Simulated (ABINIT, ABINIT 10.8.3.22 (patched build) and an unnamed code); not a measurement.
## Do two plane-wave codes agree on KF (Pm-3m)?

Aim: repeat a many-body step on KF (Pm-3m) in a second program.

Calculated with ABINIT 10.8.3.22 (patched build) and the unnamed code; LDA and many-body steps on it, plane waves.

### 1. The starting structure

The structure is cubic, space group Pm-3m (No. 221). Conventional cell: a = 3.259 Å, b = 3.259 Å, c = 3.259 Å, α = 90.00°, β = 90.00°, γ = 90.00°. Nearest to K lie 8 F at 2.82 Å. Nearest to F lie 8 K at 2.82 Å. Farther neighbours and most contacts between anions are not listed.

Coordinates:

```cif
data_structure
_symmetry_space_group_name_H-M 'P 1'
_symmetry_Int_Tables_number 1
_cell_length_a 3.2590
_cell_length_b 3.2590
_cell_length_c 3.2590
_cell_angle_alpha 90.000
_cell_angle_beta 90.000
_cell_angle_gamma 90.000
_cell_volume 34.61
loop_
_atom_site_label
_atom_site_type_symbol
_atom_site_fract_x
_atom_site_fract_y
_atom_site_fract_z
_atom_site_occupancy
K1 K 0.00000 0.00000 0.00000 1
F2 F 0.50000 0.50000 0.50000 1
```

The cell and positions are those that the Materials Project relaxed with its own functionals (PBE, PBE+U or r2SCAN), kept fixed. This is not the form that KF usually takes at ambient conditions.

### 2. Empty states on the mesh, 4×4×4 mesh, 94 bands

This step: ABINIT 10.8.3.22 (patched build); DFT, LDA, plane waves, norm-conserving pseudopotentials.

The sums over transitions need many empty states on a uniform mesh; this step solves for them.

The input, run.abi:

```
acell 3*1.0 Angstrom
rprim 
  3.258955000000 0.000000000000 0.000000000000
  0.000000000000 3.258955000000 0.000000000000
  0.000000000000 0.000000000000 3.258955000000
ntypat 2
znucl 19 9
natom 2
typat 1 2
xred 
  0.000000000000 0.000000000000 0.000000000000
  0.500000000000 0.500000000000 0.500000000000
pp_dirpath "pseudos"
pseudos "K.upf, F.upf"
ecut 36
ngkpt 4 4 4
nshiftk 1
shiftk 0 0 0
kptopt 1
chksymbreak 0
iscf -2
irdden 1
istwfk *1
nband 94
nbdbuf 8
tolwfr 1e-09
nstep 60
prtvol 0
indata_prefix "in"
outdata_prefix "out"
tmpdata_prefix "tmp"
```

Run with:

```bash
> abinit run.abi > log
```

Numbers of over 12 decimals in the logs are rounded to 6 here.

The log of the run:

```text
.Version 10.8.3.22 of ABINIT. v10.8.2 released Aug 2026.

 Symmetries : space group Pm -3 m (#221); Bravais cP (primitive cubic)
[... echo of the input left out ...]
== DATASET  1 ==================================================================
-   mpi_nproc: 1, omp_nthreads: -1 (-1 if OMP is not activated)

--- !DatasetInfo
iteration_state: {dtset: 1, }
dimensions: {natom: 2, nkpt: 10, mband: 94, nsppol: 1, nspinor: 1, nspden: 1, mpw: 2469, }
cutoff_energies: {ecut:  36.0, pawecutdg:  -1.0, }
[...]
2.94111    2.99681    2.99681    2.99681    3.00019    3.00019    3.00019    3.03361
   3.03361    3.30868    3.30868    3.31817    3.31817    3.31817    3.37870    3.37870
   3.37870    3.79132    3.79133    3.79487    3.80459    3.80459
 prteigrs : prtvol=0 or 1, do not print more k-points.

== END DATASET(S) ==============================================================
================================================================================

 -outvars: echo values of variables after computation  --------
            nband          94
             nkpt          10
          spgroup         221
 [... the other variables as echoed above ...]

 Calculation completed.
```

The job ended after 35 s (1 MPI rank of Arm Neoverse V2, shared host; peak memory 0.09 GiB).

Numbers from this step:

```
gap                                                           : 5.937 eV
k of the valence top                                          : 0.5, 0.5, 0
k of the conduction bottom                                    : 0, 0, 0
least direct gap                                              : 5.988 eV
k points computed                                             : 10
lowest point of the top converged band, above the valence top : 89.5241 eV
```

On this mesh the gap is 5.937 eV.

The density comes from a self-consistent run that is not shown.

### 3. Screening, 4×4×4 mesh, 40 bands, screening to 114.3 eV

The RPA dielectric matrix is built and inverted for each q.

This step: RPA screening on LDA, plane waves, norm-conserving pseudopotentials.

Edit run.abi of step 2 so:

```diff
@@ -20,10 +20,11 @@
 chksymbreak 0
-iscf -2
-irdden 1
 istwfk *1
-nband 94
-nbdbuf 8
-tolwfr 1e-09
-nstep 60
-prtvol 0
+occopt 1
+irdwfk 1
+optdriver 3
+nband 40
+ecuteps 4.2
+inclvkb 2
+awtr 1
+symchi 1
 indata_prefix "in"
```

Run with:

```bash
> abinit run.abi > log
```

The log of the run:

```text
.Version 10.8.3.22 of ABINIT. v10.8.2 released Aug 2026.

 Symmetries : space group Pm -3 m (#221); Bravais cP (primitive cubic)
[... echo of the input left out ...]
== DATASET  1 ==================================================================
-   mpi_nproc: 1, omp_nthreads: -1 (-1 if OMP is not activated)

--- !DatasetInfo
iteration_state: {dtset: 1, }
dimensions: {natom: 2, nkpt: 10, mband: 40, nsppol: 1, nspinor: 1, nspden: 1, mpw: 2469, }
cutoff_energies: {ecut:  36.0, pawecutdg:  -1.0, }
electrons: {nelect:   1.60000000E+01, charge:   0.00000000E+00, occopt:   1.00000000E+00, tsmear:   1.00000000E-02, }

 SCREENING: Calculation of the susceptibility and dielectric matrices

 Based on a program developped by R.W. Godby, V. Olevano, G. Onida, and L. Reining.
 Incorporated in ABINIT by V. Olevano, G.-M. Rignanese, and M. Torrent.
.Using double precision arithmetic ; gwpc =  8

[... cell and pseudopotentials left out ...]
--------------------------------------------------------------------------------

 ==== K-mesh for the wavefunctions ====
 Number of points in the irreducible wedge :    10
[... list of points left out ...]
 Together with 48 symmetry operations and time-reversal symmetry
 yields    64 points in the full Brillouin Zone.

 ==== Q-mesh for the screening function ====
 Number of points in the irreducible wedge :    10
[... list of points left out ...]
 Together with 48 symmetry operations and time-reversal symmetry
 yields    64 points in the full Brillouin Zone.

 setmesh: FFT mesh size selected  =    24x   24x   24
          total number of points  =        13824

 vcoul_init : cutoff-mode = AUXILIARY_FUNCTION
 q-points for optical limit:   1
     1)      0.000010    0.000020    0.000030

- screening: taking advantage of time-reversal symmetry
- Maximum band index for partially occupied states nbvw = 8
- Remaining bands to be divided among processors   nbcw = 32
- Number of bands treated by each node ~32

 Number of electrons calculated from density =   16.0000; Expected =   16.0000
 average of density, n =  0.068500
 r_s =    1.5161
 omega_plasma =   25.2464 [eV]

 calculating chi0 at frequencies [eV] :
  1    0.000000E+00    0.000000E+00
  2    0.000000E+00    2.524642E+01

--------------------------------------------------------------------------------
  q-point number  1        q = ( 0.000000, 0.000000, 0.000000) [r.l.u.]
--------------------------------------------------------------------------------
[... chi0 elements left out ...]
 For q-point:  0.000010 0.000020 0.000030
  dielectric constant =   2.0999
  dielectric constant without local fields =   2.2995

  Average fulfillment of the sum rule on Im[epsilon] for q-point    1 :     42.84  [%]
[... wings left out ...]
  q-point number  2        q = ( 0.250000, 0.000000, 0.000000) [r.l.u.]
--------------------------------------------------------------------------------
[... chi0 elements left out ...]
  Average fulfillment of the sum rule on Im[epsilon] for q-point    2 :     59.36  [%]

 [... 8 further q-points ...]
```

Wall time 13 s (1 MPI rank); peak memory 0.17 GiB.

Numbers from this step:

```yaml
eps_infinity_with_local_fields_on_this_mesh_along_the_program_s_q_direction: 2.100
the_same_without_local_fields: 2.300
plasma_frequency: 25.25 eV
plane_waves_in_the_screening_matrix: 93
```

Local fields lower ε∞ by 9 %. On a Γ-centred mesh this coarse the value itself is usually too large, while a short band sum pulls it down.

### 4. ABINIT, norm-conserving, Godby-Needs plasmon pole

The self-energy is evaluated for the states that the input lists, and the levels follow from it, in one-shot runs by the linearised quasiparticle equation.

This step: G0W0 on LDA, plane waves, norm-conserving pseudopotentials.

Edit run.abi of step 3 so:

```diff
@@ -23,8 +23,17 @@
 irdwfk 1
-optdriver 3
+optdriver 4
 nband 40
+gwcalctyp 0
+ecutsigx 36
+symsigma 1
+nkptgw 2
+kptgw 
+  0.5000000000 0.5000000000 0.0000000000
+  0.0000000000 0.0000000000 0.0000000000
+bdgw 
+  6 10
+  6 11
 ecuteps 4.2
-inclvkb 2
-awtr 1
-symchi 1
+irdscr 1
+ppmodel 1
 indata_prefix "in"
```

Run with:

```bash
> abinit run.abi > log
```

The log of the run:

```text
.Version 10.8.3.22 of ABINIT. v10.8.2 released Aug 2026.

 Symmetries : space group Pm -3 m (#221); Bravais cP (primitive cubic)
[... echo of the input left out ...]
== DATASET  1 ==================================================================
-   mpi_nproc: 1, omp_nthreads: -1 (-1 if OMP is not activated)

--- !DatasetInfo
iteration_state: {dtset: 1, }
dimensions: {natom: 2, nkpt: 10, mband: 40, nsppol: 1, nspinor: 1, nspden: 1, mpw: 2469, }
cutoff_energies: {ecut:  36.0, pawecutdg:  -1.0, }
electrons: {nelect:   1.60000000E+01, charge:   0.00000000E+00, occopt:   1.00000000E+00, tsmear:   1.00000000E-02, }

 SIGMA: Calculation of the GW corrections

 Based on a program developped by R.W. Godby, V. Olevano, G. Onida, and L. Reining.
 Incorporated in ABINIT by V. Olevano, G.-M. Rignanese, and M. Torrent.
.Using double precision arithmetic ; gwpc =  8

[... cell and pseudopotentials left out ...]
--------------------------------------------------------------------------------

 ==== K-mesh for the wavefunctions ====
 Number of points in the irreducible wedge :    10
[... list of points left out ...]
 Together with 48 symmetry operations and time-reversal symmetry
 yields    64 points in the full Brillouin Zone.

 ==== Q-mesh for screening function ====
 Number of points in the irreducible wedge :    10
[... list of points left out ...]
 Together with 48 symmetry operations and time-reversal symmetry
 yields    64 points in the full Brillouin Zone.

 vcoul_init : cutoff-mode = AUXILIARY_FUNCTION
 q-points for optical limit:   1
     1)      0.000010    0.000020    0.000030
 setmesh: FFT mesh size selected  =    36x   36x   36
          total number of points  =        46656

 Number of electrons calculated from density =   16.0000; Expected =   16.0000
 average of density, n =  0.068500
 r_s =    1.5161
 omega_plasma =   25.2464 [eV]

 === KS Band Gaps ===
  >>>> For spin  1
   Minimum direct gap =   5.9874 [eV], located at k-point      :   0.0000  0.0000  0.0000
   Fundamental gap    =   5.9367 [eV], Top of valence bands at :   0.5000  0.5000  0.0000
                                       Bottom of conduction at :   0.0000  0.0000  0.0000
 SIGMA fundamental parameters:
 PLASMON POLE MODEL  1
 number of plane-waves for SigmaX                 2469
 number of plane-waves for SigmaC and W             93
 number of plane-waves for wavefunctions          2469
 number of bands                                    40
 number of independent spin polarizations            1
 number of spinorial components                      1
 number of k-points in IBZ                          10
 number of q-points in IBZ                          10
 number of symmetry operations                      48
 number of k-points in BZ                           64
 number of q-points in BZ                           64
 number of frequencies for dSigma/dE                 9
 frequency step for dSigma/dE [eV]                0.25
 number of omega for Sigma on real axis              0
 max omega for Sigma on real axis  [eV]           0.00
 zcut for avoiding poles [eV]                     0.10

 EPSILON^-1 parameters (SCR file):
 dimension of the eps^-1 matrix on file             93
 dimension of the eps^-1 matrix used                93
 number of plane-waves for wavefunctions          2469
 number of bands                                    40
 number of q-points in IBZ                          10
 number of frequencies                               2
 number of real frequencies                          1
 number of imag frequencies                          1

 matrix elements of self-energy operator (all in [eV])

 Perturbative Calculation

--- !SelfEnergy_ee
iteration_state: {dtset: 1, }
kpoint     : [   0.500,    0.500,    0.000, ]
spin       : 1
KS_gap     :    8.292
QP_gap     :   13.077
Delta_QP_KS:    4.785
data: !SigmaeeData |
     Band     E0 <VxcDFT>   SigX SigC(E0)      Z dSigC/dE  Sig(E)    E-E0       E
        6   0.146 -20.671 -28.402   4.979   0.810  -0.235 -22.900  -2.229  -2.083
        7   0.146 -20.671 -28.402   4.979   0.810  -0.235 -22.900  -2.229  -2.083
        8   0.768 -21.873 -29.688   5.219   0.807  -0.239 -23.968  -2.095  -1.327
        9   9.060 -11.169  -5.336  -2.804   0.888  -0.126  -8.479   2.690  11.750
       10   9.526 -10.662  -4.631  -2.981   0.887  -0.127  -7.956   2.706  12.233

--- !SelfEnergy_ee
iteration_state: {dtset: 1, }
kpoint     : [   0.000,    0.000,    0.000, ]
spin       : 1
KS_gap     :    5.987
QP_gap     :   10.000
Delta_QP_KS:    4.012
data: !SigmaeeData |
     Band     E0 <VxcDFT>   SigX SigC(E0)      Z dSigC/dE  Sig(E)    E-E0       E
        6   0.717 -21.747 -29.513   5.159   0.808  -0.238 -23.853  -2.106  -1.389
        7   0.717 -21.747 -29.513   5.159   0.808  -0.238 -23.853  -2.106  -1.389
        8   0.717 -21.747 -29.513   5.159   0.808  -0.238 -23.853  -2.106  -1.389
        9   6.705 -10.046  -4.987  -2.914   0.889  -0.125  -8.140   1.906   8.611
       10   8.882 -10.760  -4.750  -2.853   0.889  -0.125  -7.955   2.805  11.687
       11   8.882 -10.760  -4.750  -2.853   0.889  -0.125  -7.955   2.805  11.687

== END DATASET(S) ==============================================================
================================================================================

 -outvars: echo values of variables after computation  --------
           etotal      0.0000000000E+00
            nband          40
             nkpt          10
          spgroup         221
 [... the other variables as echoed above ...]

 Calculation completed.
```

It took 4.8 s on 1 MPI rank; peak memory 0.17 GiB.

Numbers from this step:

```
G0W0 gap on the points computed              : 9.938 eV
starting gap on the mesh                     : 5.937 eV
k of the valence top                         : 0.5, 0.5, 0
k of the conduction bottom                   : 0, 0, 0
Z at the valence top                         : 0.807
Z at the conduction bottom                   : 0.889
least direct G0W0 gap on the computed points : 10 eV
```

The gap on the mesh goes from 5.94 eV to 9.94 eV, a correction of +4.00 eV.

### 5. Screening, 4×4×4 mesh, 40 bands, screening to 114.3 eV

This step: RPA screening on LDA, plane waves, norm-conserving pseudopotentials.

Edit run.abi of step 4 so:

```diff
@@ -23,17 +23,14 @@
 irdwfk 1
-optdriver 4
+optdriver 3
 nband 40
-gwcalctyp 0
-ecutsigx 36
-symsigma 1
-nkptgw 2
-kptgw 
-  0.5000000000 0.5000000000 0.0000000000
-  0.0000000000 0.0000000000 0.0000000000
-bdgw 
-  6 10
-  6 11
 ecuteps 4.2
-irdscr 1
-ppmodel 1
+inclvkb 2
+awtr 1
+symchi 1
+gwcalctyp 2
+nfreqre 16
+freqremax 40 eV
+nfreqim 8
+spmeth 1
+nomegasf 120
 indata_prefix "in"
```

Run with:

```bash
> abinit run.abi > log
```

The log of the run:

```text
.Version 10.8.3.22 of ABINIT. v10.8.2 released Aug 2026.

 Symmetries : space group Pm -3 m (#221); Bravais cP (primitive cubic)
[... echo of the input left out ...]
== DATASET  1 ==================================================================
-   mpi_nproc: 1, omp_nthreads: -1 (-1 if OMP is not activated)

--- !DatasetInfo
iteration_state: {dtset: 1, }
dimensions: {natom: 2, nkpt: 10, mband: 40, nsppol: 1, nspinor: 1, nspden: 1, mpw: 2469, }
cutoff_energies: {ecut:  36.0, pawecutdg:  -1.0, }
electrons: {nelect:   1.60000000E+01, charge:   0.00000000E+00, occopt:   1.00000000E+00, tsmear:   1.00000000E-02, }

 SCREENING: Calculation of the susceptibility and dielectric matrices

 Based on a program developped by R.W. Godby, V. Olevano, G. Onida, and L. Reining.
 Incorporated in ABINIT by V. Olevano, G.-M. Rignanese, and M. Torrent.
.Using double precision arithmetic ; gwpc =  8

[... cell and pseudopotentials left out ...]
--------------------------------------------------------------------------------

 ==== K-mesh for the wavefunctions ====
 Number of points in the irreducible wedge :    10
[... list of points left out ...]
 Together with 48 symmetry operations and time-reversal symmetry
 yields    64 points in the full Brillouin Zone.

 ==== Q-mesh for the screening function ====
 Number of points in the irreducible wedge :    10
[... list of points left out ...]
 Together with 48 symmetry operations and time-reversal symmetry
 yields    64 points in the full Brillouin Zone.

 setmesh: FFT mesh size selected  =    24x   24x   24
          total number of points  =        13824

 vcoul_init : cutoff-mode = AUXILIARY_FUNCTION
 q-points for optical limit:   1
     1)      0.000010    0.000020    0.000030

- screening: taking advantage of time-reversal symmetry
- Maximum band index for partially occupied states nbvw = 8
- Remaining bands to be divided among processors   nbcw = 32
- Number of bands treated by each node ~32

 Number of electrons calculated from density =   16.0000; Expected =   16.0000
 average of density, n =  0.068500
 r_s =    1.5161
 omega_plasma =   25.2464 [eV]

 calculating chi0 at frequencies [eV] :
  1    0.000000E+00    0.000000E+00
  2    2.666667E+00    0.000000E+00
  3    5.333333E+00    0.000000E+00
[...]
23    0.000000E+00    6.429823E+01
 24    0.000000E+00    9.053261E+01

--------------------------------------------------------------------------------
  q-point number  1        q = ( 0.000000, 0.000000, 0.000000) [r.l.u.]
--------------------------------------------------------------------------------
[... chi0 elements left out ...]
  [... further frequencies ...]

 No. of calculated frequencies >  15, stop printing
 For q-point:  0.000010 0.000020 0.000030
  dielectric constant =   2.1008
  dielectric constant without local fields =   2.3005

  Average fulfillment of the sum rule on Im[epsilon] for q-point    1 :     42.84  [%]
[... wings left out ...]
  q-point number  2        q = ( 0.250000, 0.000000, 0.000000) [r.l.u.]
--------------------------------------------------------------------------------
[... chi0 elements left out ...]
  [... further frequencies ...]

 No. of calculated frequencies >  15, stop printing
  Average fulfillment of the sum rule on Im[epsilon] for q-point    2 :     59.37  [%]

 [... 8 further q-points ...]
```

It took 15 s on 1 MPI rank; peak memory 0.19 GiB.

This step gave:

```yaml
eps_infinity_with_local_fields_on_this_mesh_along_the_program_s_q_direction: 2.101
the_same_without_local_fields: 2.300
plasma_frequency: 25.25 eV
plane_waves_in_the_screening_matrix: 93
```

(Continued in part 2 of 2.)

[Paths, hosts, dates, memory and timing lines, banners, echoed tables and standing remarks are left out of the program output.]

[Logs are printed without paths, hosts, clocks, repeated set-up lines and the standing remarks that a program may print on its own settings, such as how far it seeks lower states.]

[Runs of the session that timed out or met a known fault of the program may be left out.]

[Hosts, paths, dates, database ids (printed as entryN), source tags and the programs' standing remarks are cut or masked in the printed files.]

[G0W0 gaps are taken among the corrected bands and points alone; a level outside them can change the order at an edge.]

[Where the unnamed code stands beside ABINIT at settings called matched, ABINIT's density can come from a denser mesh and the files from another edition; pairs whose starting gaps differed by over 0.03 eV were left out, so agreement reads better than it is.]
